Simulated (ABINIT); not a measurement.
An input for ABINIT 10.8.3.22 (patched build) (CaS (Oldhamite)):

```
acell 3*1.0 Angstrom
rprim 
  -0.000000000000 2.843000000000 2.843000000000
  2.843000000000 -0.000000000000 2.843000000000
  2.843000000000 2.843000000000 -0.000000000000
ntypat 2
znucl 20 16
natom 2
typat 1 2
xred 
  0.000000000000 0.000000000000 0.000000000000
  0.500000000000 0.500000000000 0.500000000000
pp_dirpath "pseudos"
pseudos "Ca.upf, S.upf"
ecut 30
ngkpt 4 4 4
nshiftk 1
shiftk 0 0 0
kptopt 1
chksymbreak 0
iscf -2
irdden 1
istwfk *1
nband 217
nbdbuf 18
tolwfr 1e-09
nstep 60
prtvol 0
indata_prefix "in"
outdata_prefix "out"
tmpdata_prefix "tmp"
```

The database entry behind the starting cell differs from later determinations by our own check (0.1 to 0.3 % short, probably kX units), so it need not match the best structure at ambient conditions.

```sh
abinit run.abi > log
```

Q: Estimate wall time and host memory on 1 MPI rank of Arm Neoverse V1, shared host.

It took 3.3 min; on shared hardware allow 99 s to 6.6 min. Peak host memory was 0.13 GiB.

[Paths, hosts, dates, memory and timing lines, banners, echoed tables and standing remarks are left out of the program output.]

[Logs are printed without paths, hosts, clocks, repeated set-up lines and the standing remarks that a program may print on its own settings, such as how far it seeks lower states.]

[Runs of the session that timed out or met a known fault of the program may be left out.]

[Hosts, paths, dates, database ids (printed as entryN), source tags and the programs' standing remarks are cut or masked in the printed files.]

[G0W0 gaps are taken among the corrected bands and points alone; a level outside them can change the order at an edge.]

[Where the unnamed code stands beside ABINIT at settings called matched, ABINIT's density can come from a denser mesh and the files from another edition; pairs whose starting gaps differed by over 0.03 eV were left out, so agreement reads better than it is.]
